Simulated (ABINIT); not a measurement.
# Beyond one shot: TlCl (Pm-3m), part 4 of 4

Wanted: G0W0 and self-consistent gaps of TlCl (Pm-3m), with the cost of the cycles.

ABINIT 10.8.3; PBE and many-body steps on it, plane waves. Known limits of the many-body steps: not at the basis limit; no spin-orbit coupling; coarse k mesh.

So far. Step 20 (QSGW, cycle 6): Against the cycle before, the gap moves by −0.020 eV.

The database entry behind the starting cell differs from later determinations by our own check (0.1 to 0.3 % short, probably kX units), so it need not match the best structure at ambient conditions.

### Step 22. Screening, 4×4×4 mesh, 56 bands, screening to 108.8 eV

This step: RPA screening on PBE from quasiparticle energies and orbitals, plane waves, norm-conserving pseudopotentials.

File run.abi:

```
acell 3*1.0 Angstrom
rprim 
  3.834000000000 0.000000000000 0.000000000000
  0.000000000000 3.834000000000 0.000000000000
  0.000000000000 0.000000000000 3.834000000000
ntypat 2
znucl 81 17
natom 2
typat 1 2
xred 
  0.000000000000 0.000000000000 0.000000000000
  0.500000000000 0.500000000000 0.500000000000
pp_dirpath "pseudos"
pseudos "Tl.upf, Cl.upf"
ecut 34
ngkpt 4 4 4
nshiftk 1
shiftk 0 0 0
kptopt 1
chksymbreak 0
istwfk *1
occopt 1
irdwfk 1
optdriver 3
nband 56
ecuteps 4
inclvkb 2
awtr 1
symchi 1
irdqps 1
gwcalctyp 28
nqptdm 9
qptdm 
  0.2500000000 0.0000000000 0.0000000000
  0.5000000000 0.0000000000 0.0000000000
  0.2500000000 0.2500000000 0.0000000000
  0.5000000000 0.2500000000 0.0000000000
  0.5000000000 0.5000000000 0.0000000000
  0.2500000000 0.2500000000 0.2500000000
  0.5000000000 0.2500000000 0.2500000000
  0.5000000000 0.5000000000 0.2500000000
  0.5000000000 0.5000000000 0.5000000000
indata_prefix "in"
outdata_prefix "out"
tmpdata_prefix "tmp"
```

File mrgscr.stdin:

```
2
merged
q0_SCR
out_SCR
1
```

On the command line:

```
OMP_NUM_THREADS=1 mpirun -n 4 abinit run.abi > log; mrgscr < mrgscr.stdin
```

Numbers of over 12 decimals in the logs are rounded to 6 here.

The log of the run:

```text
.Version 10.8.3 of ABINIT. v10.8.2 released Aug 2026.

 Symmetries : space group Pm -3 m (#221); Bravais cP (primitive cubic)
[... echo of the input left out ...]
== DATASET  1 ==================================================================
-   mpi_nproc: 4, omp_nthreads: 1 (-1 if OMP is not activated)

--- !DatasetInfo
iteration_state: {dtset: 1, }
dimensions: {natom: 2, nkpt: 10, mband: 56, nsppol: 1, nspinor: 1, nspden: 1, mpw: 3695, }
cutoff_energies: {ecut:  34.0, pawecutdg:  -1.0, }
[...]
q-point number  1        q = ( 0.250000, 0.000000, 0.000000) [r.l.u.]
--------------------------------------------------------------------------------
[... chi0 elements left out ...]
  Average fulfillment of the sum rule on Im[epsilon] for q-point    2 :     72.44  [%]

--------------------------------------------------------------------------------
  q-point number  2        q = ( 0.500000, 0.000000, 0.000000) [r.l.u.]
--------------------------------------------------------------------------------
[... chi0 elements left out ...]
  Average fulfillment of the sum rule on Im[epsilon] for q-point    3 :     63.15  [%]

 [... 7 further q-points ...]
```

Wall time 12 s (4 MPI ranks of Arm Neoverse V1, shared host); peak memory 0.58 GiB; 47 s of CPU time.

Numbers from this step:

| Item | Value |
| --- | --- |
| plasma frequency | 26.17 eV |
| plane waves in the screening matrix | 147 |

This screening reads the quasiparticle levels of the cycle before.

### Step 23. QSGW, cycle 7

This step: QSGW on PBE, plane waves, norm-conserving pseudopotentials.

Changes to run.abi since step 22:

```diff
@@ -23,12 +23,10 @@
 irdwfk 1
-optdriver 3
+optdriver 4
 nband 56
-ecuteps 4
-inclvkb 2
-awtr 1
-symchi 1
-irdqps 1
 gwcalctyp 28
-nqptdm 9
-qptdm 
+ecutsigx 34
+symsigma 0
+nkptgw 10
+kptgw 
+  0.0000000000 0.0000000000 0.0000000000
   0.2500000000 0.0000000000 0.0000000000
@@ -42,2 +40,18 @@
   0.5000000000 0.5000000000 0.5000000000
+bdgw 
+  11 20
+  11 20
+  11 20
+  11 20
+  11 20
+  11 20
+  11 20
+  11 20
+  11 20
+  11 20
+ecuteps 4
+irdscr 1
+ppmodel 1
+irdqps 1
+rhoqpmix 0.3
 indata_prefix "in"
```

On the command line:

```
OMP_NUM_THREADS=1 mpirun -n 4 abinit run.abi > log
```

The log of the run:

```text
.Version 10.8.3 of ABINIT. v10.8.2 released Aug 2026.

 Symmetries : space group Pm -3 m (#221); Bravais cP (primitive cubic)
[... echo of the input left out ...]
== DATASET  1 ==================================================================
-   mpi_nproc: 4, omp_nthreads: 1 (-1 if OMP is not activated)

--- !DatasetInfo
iteration_state: {dtset: 1, }
dimensions: {natom: 2, nkpt: 10, mband: 56, nsppol: 1, nspinor: 1, nspden: 1, mpw: 3695, }
cutoff_energies: {ecut:  34.0, pawecutdg:  -1.0, }
[...]
.  kptgw no:  3; Maximum DeltaE = (   0.008  -0.000) for band index:  2
[...]
.  kptgw no:  9; Maximum DeltaE = (   0.005  -0.000) for band index:  4
.  kptgw no: 10; Maximum DeltaE = (   0.001  -0.000) for band index:  1

== END DATASET(S) ==============================================================
================================================================================

 -outvars: echo values of variables after computation  --------
           etotal      0.0000000000E+00
            nband          56
             nkpt          10
          spgroup         221
 [... the other variables as echoed above ...]

 Calculation completed.
```

Run time: 65 s. Hardware: 4 MPI ranks; peak memory 1.1 GiB; 4.3 min of CPU time.

This step gave:

- quasiparticle gap on the mesh: 3.712 eV
- gap of the density functional on the mesh: 2.082 eV
- k of the valence top: 0.5, 0, 0
- k of the conduction bottom: 0.5, 0, 0
- least direct quasiparticle gap on the computed points: 3.712 eV

Against the cycle before, the gap moves by −0.011 eV.

### Step 24. The runs together

Times are wall times on 4 MPI ranks of Arm Neoverse V1, shared host, good to a factor of about two. A run's time includes the screening step that it read.

| run | mesh | bands | screening cutoff (eV) | DFT gap (eV) | gap on the mesh (eV) | direct (eV) | ε∞ used | time |
| --- | --- | --- | --- | --- | --- | --- | --- | --- |
| G0W0 | 4×4×4 | 56 | 108.8 | 2.082 | 3.162 | 3.162 | 5.51 | 21 s |
| QSGW, cycle 1 | 4×4×4 | 56 | 108.8 | 2.082 | 3.407 | 3.407 | 5.51 | 80 s |
| QSGW, cycle 2 | 4×4×4 | 56 | 108.8 | 2.082 | 3.683 | 3.683 | 4.39 | 83 s |
| QSGW, cycle 3 | 4×4×4 | 56 | 108.8 | 2.082 | 3.768 | 3.768 | 4.26 | 82 s |
| QSGW, cycle 4 | 4×4×4 | 56 | 108.8 | 2.082 | 3.767 | 3.767 | 4.23 | 83 s |
| QSGW, cycle 5 | 4×4×4 | 56 | 108.8 | 2.082 | 3.743 | 3.743 | 4.23 | 83 s |
| QSGW, cycle 6 | 4×4×4 | 56 | 108.8 | 2.082 | 3.723 | 3.723 | 4.24 | 82 s |
| QSGW, cycle 7 | 4×4×4 | 56 | 108.8 | 2.082 | 3.712 | 3.712 | 4.25 | 82 s |

### Step 25. Summary of results

```
G0W0          : 3.162 eV
QSGW, cycle 1 : 3.407 eV
QSGW, cycle 2 : 3.683 eV
QSGW, cycle 3 : 3.768 eV
QSGW, cycle 4 : 3.767 eV
QSGW, cycle 5 : 3.743 eV
QSGW, cycle 6 : 3.723 eV
QSGW, cycle 7 : 3.712 eV
known limits  : not at the basis limit; no spin-orbit coupling; coarse k mesh
```

What this shows: Only the bands that the input lists are updated; the others, empty or deep, keep the functional's energies or take a rigid shift. QSGW ends at 3.71 eV, +0.55 eV from G0W0, after 7 cycles that took 9.3 min beside the first screening; the last moved the gap by 0.011 eV. Bands and cutoff are finite, so the gap is not at the basis limit. The miss can reach some tenths of an eV and take either sign; the mesh is an error of its own. The 4×4×4 mesh is coarse for this cell, which bears on the long-range parts of exchange and screening. Where an edge is built on 6p states of lead, bismuth or thallium, scalar-relativistic gaps usually stand too wide, by a few tenths to over one eV. In the updated screening the q = 0 part is built from Kohn-Sham bands under a rigid shift, the other q from the quasiparticle levels. The many-body steps are scalar-relativistic: spin-orbit coupling is not in them.

[Paths, hosts, dates, memory and timing lines, banners, echoed tables and standing remarks are left out of the program output.]

[Logs are printed without paths, hosts, clocks, repeated set-up lines and the standing remarks that a program may print on its own settings, such as how far it seeks lower states.]

[Runs of the session that timed out or met a known fault of the program may be left out.]

[Hosts, paths, dates, database ids (printed as entryN), source tags and the programs' standing remarks are cut or masked in the printed files.]

[G0W0 gaps are taken among the corrected bands and points alone; a level outside them can change the order at an edge.]

[Where the unnamed code stands beside ABINIT at settings called matched, ABINIT's density can come from a denser mesh and the files from another edition; pairs whose starting gaps differed by over 0.03 eV were left out, so agreement reads better than it is.]
